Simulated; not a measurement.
# B_Mg (+1) in a 54-atom cell of MgO (Fm-3m), part 2 of 2

Aim: the structure, spin and electronic states of B_Mg in MgO (Fm-3m) with charge +1. The model is a cell of 54 host atoms with 1 Mg taken out and 1 B put in.

Plane-wave PAW DFT, r2SCAN; relaxation and single points of a defect supercell at fixed charge in a uniform background.

So far. Step 2 (Relaxing the atoms, r2SCAN): Among the atoms that came to bonding distance: O28–B51 1.40 Å (from 2.10); O32–B51 1.40 Å (from 2.10); O34–B51 1.41 Å (from 2.10).

### 3. Single point on the relaxed structure

Level of this step: plane-wave PAW DFT, r2SCAN; single point of a charged defect supercell on the structure relaxed with r2SCAN; PAW set soft_1.

Defect states can disperse in a cell of this size, so the energy is taken again at a 2×2×2 shifted mesh, on the relaxed structure. This run also reports how far each state near the gap is spread.

The sampling is now a 2×2×2 shifted mesh.

qp1.point/input.yaml

```yaml
crystal:
  checkpoint: "../qp1.relax.run"
  host: checkpoint
total_charge: 1
basis:
  ecutwfc: 500
  xc_grid: 2
hamiltonian:
  xc: r2scan
  pseudopotentials: { kind: paw, paw: { folder: soft_1 } }
kpoints:
  mp_grid: { grid: [2, 2, 2], shift: [0.5, 0.5, 0.5] }
scf:
  occupations: { method: fermi_dirac, width: 0.01 }
  max_iter: 80
output:
  forces: true
  eigenvalues: true
  charged_corrections:
    epsilon: 3.24
    static_epsilon: 10.37
    defect_position: [0.666667, 0.666667, 0.333333]
  eigenstates: { localisation: true }
  populations: true
  band_densities: [{ bands: [v1, v1] }, { bands: [c1, c1] }]
  write_density: true
  write_potential: true
  volumetric_format: npy
  elf: true
checkpoint:
  read: "../qp1.relax.run"
  write: "../qp1.point.run"
  compress: false
  write_wavefunctions: false
  write_every: 100000
```

The run is started by

```
dft run input.yaml --threads 4 --pin off --max-ram 7536MiB --backend cpu --events-out ev --progress --plain --runs-dir out
```

Numbers of over 12 decimals in the logs are rounded to 6 here.

The log of the run:

```text
[...]
crystal.checkpoint: the structure is that of <dir>, a `relax` run, at its step 13: its result, under r2scan at a charge of 1 e; 54 atoms read, 0 with a starting moment; crystal.structure_sha256 for this input is
[...]
Crystal: 54 atoms, lattice volume = 502.776 Å³
Basis set: ecut = 500 eV, 12675 PW (Γ), exchange–correlation on 144×144×144 points (8 copies of the dense FFT grid, shifted against one another)
Bands: 266, of which v1, the nominal top of the filled ones, is band 212 counted from 1 (211 counted from 0)
Symmetry: 1 space group operations
[...]
k-points: 4 of 8 (time reversal used)
[...]
SCF iter   6: F=-65691.424706 eV  HF=-65691.424706 eV  |F-HF|=1.85e-8  |Δ(HF+E_count)|=   2.11e-7  Δρ=4.81e-6  dr2=6.06e-8  dr2_τ=1.09e-8  ethr=2.36e-11  ⟨swp⟩=9.0  Hψ=7142  notcnv=0
SCF 1 converged in 6 iterations: F = -65691.424706 eV  dr2 = 6.06e-8
[...]
SCF converged after 6 iterations
Free energy (F): -65691.424706 eV
[...]
Internal energy: -65691.424706 eV  (E = F + TS)
E sigma→0 (E₀):  -65691.424706 eV
Fermi energy:    10.501198 eV
[...]
--- Forces (eV/Å), atoms counted from 1 ---
  atom   1  Mg     0.00199080     0.00320363     0.01260950
  atom   2  O      0.01440450    -0.00653963    -0.00294375
  [... 6 atoms left out ...]
  atom   9  Mg     0.00249107     0.00190579     0.00011833
  [... 3 atoms left out ...]
  atom  13  Mg     0.00422331     0.00014319     0.00007938
  [... 1 atom left out ...]
  atom  15  Mg     0.00611255     0.01109075     0.01121280
  [... 12 atoms left out ...]
  atom  28  O     -0.06374852     0.00888102    -0.11777795
  [... 3 atoms left out ...]
  atom  32  O     -0.06383929    -0.12305669     0.00820145
  [... 1 atom left out ...]
  atom  34  O      0.09421921     0.05795179     0.05795235
  [... 9 atoms left out ...]
  atom  44  O      0.05983922     0.02335007     0.02328209
  [... 1 atom left out ...]
  atom  46  O     -0.02727804    -0.04520297    -0.01537823
  [... 3 atoms left out ...]
  atom  50  O     -0.02763761    -0.01361609    -0.04879657
  atom  51  B      0.00122731     0.05388110     0.04908830
  [... 3 atoms left out ...]
  max |Σ_I F_I| component: 1.77e-2 eV/Å
--- Charged-cell corrections in eV (Makov–Payne, q = +1.000 e, ε = 3.240 of the electrons, 10.370 with the ions) ---
[...]
E_corr1          = +0.807157  (monopole, q²α_M/2εL)
  F Makov-Payne    = n/a  (the rows are of the electrons' constant alone; dft place-levels tells what screens the charge)
[...]
--- Band table (eV) ---
[...]
[... further k-points left out ...]
--- Löwdin populations: 54 sites ---
  site symbol       q [e]
     0     Mg      8.4320
     1      O      7.4179
  [... 6 atoms left out ...]
     8     Mg      8.4306
  [... 3 atoms left out ...]
    12     Mg      8.4306
  [... 1 atom left out ...]
    14     Mg      8.4304
  [... 12 atoms left out ...]
    27      O      6.9184
  [... 3 atoms left out ...]
    31      O      6.9182
  [... 1 atom left out ...]
    33      O      6.9203
  [... 9 atoms left out ...]
    43      O      7.4229
  [... 1 atom left out ...]
    45      O      7.4226
  [... 3 atoms left out ...]
    49      O      7.4227
    50      B      2.4761
  [... 3 atoms left out ...]
  spilling = 0.008435 (of n_electrons = 424.000000)
--- Band densities, each state counted as filled ---
  window                                       electrons  max residual (eV)  cut levels
  bands: [v1, v1]                               2.000000             3.0e-9           0
  bands: [c1, c1]                               2.000000             2.2e-4           0
```

Run time: 61 s. Hardware: 4 threads of Arm Neoverse V1, shared host; peak memory 3.3 GiB.

Under r2SCAN at a 2×2×2 shifted mesh the largest force component on this structure is 0.12 eV/Å, so it isn't at rest in these settings.

States next to the filling edge at the first k-point, on the run's own zero (eigenstates.tsv). The participation number counts the atoms that a state is spread over, of 54; bands count from 0.

```csv
spin,band,energy (eV),occupation,participation,largest share on,share
both,206,7.231,2.00,17.0,O46,0.13
both,207,7.234,2.00,19.7,O44,0.13
both,208,7.331,2.00,16.8,O44,0.13
both,209,7.452,2.00,15.3,O46,0.14
both,210,7.566,2.00,6.4,O44,0.36
both,211,7.716,2.00,6.4,O46,0.26
both,212,13.286,0.00,37.0,B51,0.09
both,213,14.229,0.00,4.7,B51,0.44
both,214,15.235,0.00,39.8,Mg23,0.04
both,215,15.772,0.00,25.2,Mg19,0.08
both,216,15.795,0.00,35.9,Mg23,0.08
```

Under r2SCAN at the first k-point of a 2×2×2 shifted mesh, the highest filled state is spread over 6 of 54 atoms, and the lowest empty one, 5.57 eV above it, is spread over 37 of 54 atoms.

Valence electrons by atom (Löwdin), nearest atoms first, with the excess over far atoms of the same element, which can also hold differences between inequivalent host sites (the log counts sites from 0):

```csv
atom,distance from the centre (Å),electrons,excess
B51,0.91,2.476,-
O32,1.77,6.918,-0.500
O28,1.78,6.918,-0.500
O34,1.79,6.920,-0.498
O44,2.24,7.423,0.005
O50,2.24,7.423,0.004
O46,2.24,7.423,0.004
Mg13,2.88,8.431,-0.003
```

Smooth density of the highest filled band in the ac plane at fractional y = 0.667, through the centre, with atoms of Mg and B within 0.45 Å of it.

Ten steps, logarithmic in the rise over the least value, from '_' (-0.17 × 1e-3 Å⁻³) to '@' (9.28 × 1e-3 Å⁻³), each cell a mean:
```
++==::------::::::--::::::::::::--::--::::::::::--
--------====----::::::::::::::::------::--====--::
::--------==----::::::::::::::::::--==----======--
::::----::----::::::::::::::::::::--====----==----
::::::::::::::::::::----::::::::::--======------::
::::::::::::::::::::------::::::--====++====--::::
::::::::::::::::::::::----::::::----==++====--::::
--::::::::::::::::::::::::::::::==::::------::::::
::::::::::::::::::::::::::::::::====--::------::::
::::::::::::::::::::::------::::====------====--::
::::::::----::::::------====----==++++==--======--
::::::::::::::::----------==----++######++--==----
::::::::::::::::----==--------::++##%%%%%%++----::
::----::::::::::::------::::::::==**%%@@@@##++--::
==------::::::::::::------::::::--++**%%%%##**====
**--::::::::::::::::::------::::::::==******++==::
====::----::::::::::::------::::------++######**==
----::------::::::::::::------::==++++**%%@@@@%%**
==::------==--::::::::::::--::::==******##@@@@@@##
==::----------::::::--::::::::::++##%%%%##%%@@@@##
==::====------::::::----::::::::==**%%%%%%######**
----======--::::::::------::::::--++##%%%%##****++
--::--------::::::::::::::::::::====++**##**++--__
++--::::::::::::::::::::::::::::==--::--======----
```
Columns run along a (8.9 Å), rows up along c (8.9 Å). Atoms in or near the plane, at fractional coordinates: Mg at (0.99, 0.01), Mg at (0.99, 0.33), Mg at (0.00, 0.67), Mg at (0.33, 0.00), Mg at (0.32, 0.33), Mg at (0.32, 0.68), Mg at (0.68, 0.00), B at (0.54, 0.38), Mg at (0.68, 0.67).

Smooth density of the lowest empty band in the ac plane at fractional y = 0.667, through the centre, with atoms of Mg and B within 0.45 Å of it.

Ten steps, logarithmic in the rise over the least value, from '0' (0.00 Å⁻³) to '9' (0.50 Å⁻³), each cell a mean:
```
0000000000000000000000000
0000000000000000000000000
0000000000000000000000000
0000000000000000000000000
0000000000000000000000000
0000000000000000000000000
0000000000111100000000000
0000000010111000000000000
0000011000010000000000000
0000011100000000000000000
0000011100000000000000000
0000011100010011100000000
0000001100132245320000000
0000000000134378642100000
0000000000023489864200000
0000000010000279986310000
0000000000000158876421000
0000000000100025665421000
0000000000110001344321000
0000000000111000112211000
0000000000001000000000000
0000000000000100000000000
0000000000000100000000000
0000000000000000000000000
```
Columns run along a (8.9 Å), rows up along c (8.9 Å). Atoms in or near the plane, at fractional coordinates: Mg at (0.99, 0.01), Mg at (0.99, 0.33), Mg at (0.00, 0.67), Mg at (0.33, 0.00), Mg at (0.32, 0.33), Mg at (0.32, 0.68), Mg at (0.68, 0.00), B at (0.54, 0.38), Mg at (0.68, 0.67).

Valence density in the ac plane at fractional y = 0.667, through the centre, with atoms of Mg and B within 0.45 Å of it. It is the smooth field of the valence electrons, not physical close to the nuclei.

Values in e/Å³, 13 rows by 16 columns, each cell a mean:
```
 6  1  0  0  1  9  5  0  0  0  4  9  1  0  0  2
 0  0  0  0  0  0  0  0  0  0  0  0  0  0  0  0
 0  0  0  0  0  0  0  0  0  0  0  0  0  0  0  0
 5  0  0  0  8 11  1  0  0  1  7  2  0  0  0  8
16  2  0  0  3 12  2  0  0  0 11 13  1  0  0  7
 1  0  0  0  0  0  0  0  0  0  0  1  0  0  0  0
 0  0  0  0  0  0  0  0  0  0  0  0  0  0  0  0
 1  0  0  0  2  1  0  1  1  0  0  0  0  0  0  3
14  1  0  0  9 18  2  0  0  0  0  0  0  0  1 14
 4  1  0  0  0  4  1  0  0  0  0  0  0  0  0  1
 0  0  0  0  0  0  0  0  0  0  0  0  0  0  0  0
 0  0  0  0  1  0  0  0  0  0  1  0  0  0  0  2
12  0  0  0  5 16  2  0  0  1 14  7  0  0  1 14
```
Columns run along a (8.9 Å), rows up along c (8.9 Å). Atoms in or near the plane, at fractional coordinates: Mg at (0.99, 0.01), Mg at (0.99, 0.33), Mg at (0.00, 0.67), Mg at (0.33, 0.00), Mg at (0.32, 0.33), Mg at (0.32, 0.68), Mg at (0.68, 0.00), B at (0.54, 0.38), Mg at (0.68, 0.67).

From the caveats of place-levels on the r2SCAN run of this state at a 2×2×2 shifted mesh, each cut to its opening words:

- charge +1: it parts from the run at its places by a charge that spreads by about 1.4 Å along one vector (1.3 Å or more is wide), by its potential at epsilon 3.24, taken [...]
- charge +1: its alignment with the host at atomic sites is doubtful: the cell is too small to show whether the defect's potential has decayed: take a larger one
- charge +1: the far atoms show a dipole or second moment of the defect's charge, for which the correction takes or leaves out 0.442 eV: further moments aren't read, and [...]

### 4. Results

| Quantity | Value |
| --- | --- |
| charge | +1 |
| total moment | none, the run has no spin polarisation |
| energy gained in the first finished relaxation of this state as set up | 5.75 eV, from the randomly displaced start |
| largest displacement from the ideal sites | 0.91 Å |
| neighbours of B51 | O 1.40, O 1.40, O 1.41, Mg 2.44, Mg 2.44, Mg 2.44 Å |
| move of B51 off its site | 0.90 Å |
| highest filled state at the first k-point | spread over 6 of 54 atoms |
| lowest empty state at the first k-point | 5.57 eV above it, spread over 37 of 54 atoms |

What this shows: At charge +1 the cell relaxes by 5.75 eV from its start (a figure that depends in part on that start) in its first finished relaxation; after the last one (r2SCAN) atoms stand up to 0.91 Å from the ideal sites; at the first k-point the highest filled state is spread over 6 of 54 atoms and the lowest empty one lies 5.57 eV above it. place-levels (r2SCAN) holds charge +1 at 0 μB, and puts (+1/0) at 4.79 eV above the valence top, with a gap of 5.68 eV. The energy fell by 5.746 eV from the randomly displaced start; against the sites as typed, B51 ends farthest off, by 0.91 Å, once the mean shift is taken out. B51 ends 0.91 Å from where it was put, so the defect's name tells the start alone. Against a neutral run at the same places, place-levels reads the difference in charge as wide (1.44 Å where it is widest against the cell, wide from 1.26 Å); the carrier so read can be that of either run. What this leaves open: the images are only 8.9 Å apart; r2SCAN makes the gap too small and tends to spread out bound carriers; force components of up to 0.12 eV/Å remain in a run at the final settings.

[Logs are printed without paths, hosts, clocks, repeated set-up lines and the standing remarks that a program may print on its own settings, such as how far it seeks lower states.]

[Hosts, paths, dates, database ids (printed as entryN), source tags and the programs' standing remarks are cut or masked in the printed files.]

[A defect's name tells the site on which it was built; relaxed atoms can leave that site.]

[For some hosts the program warned that the k-mesh of the response run may be too coarse for force constants and the static dielectric constant; such warnings are not shown here.]
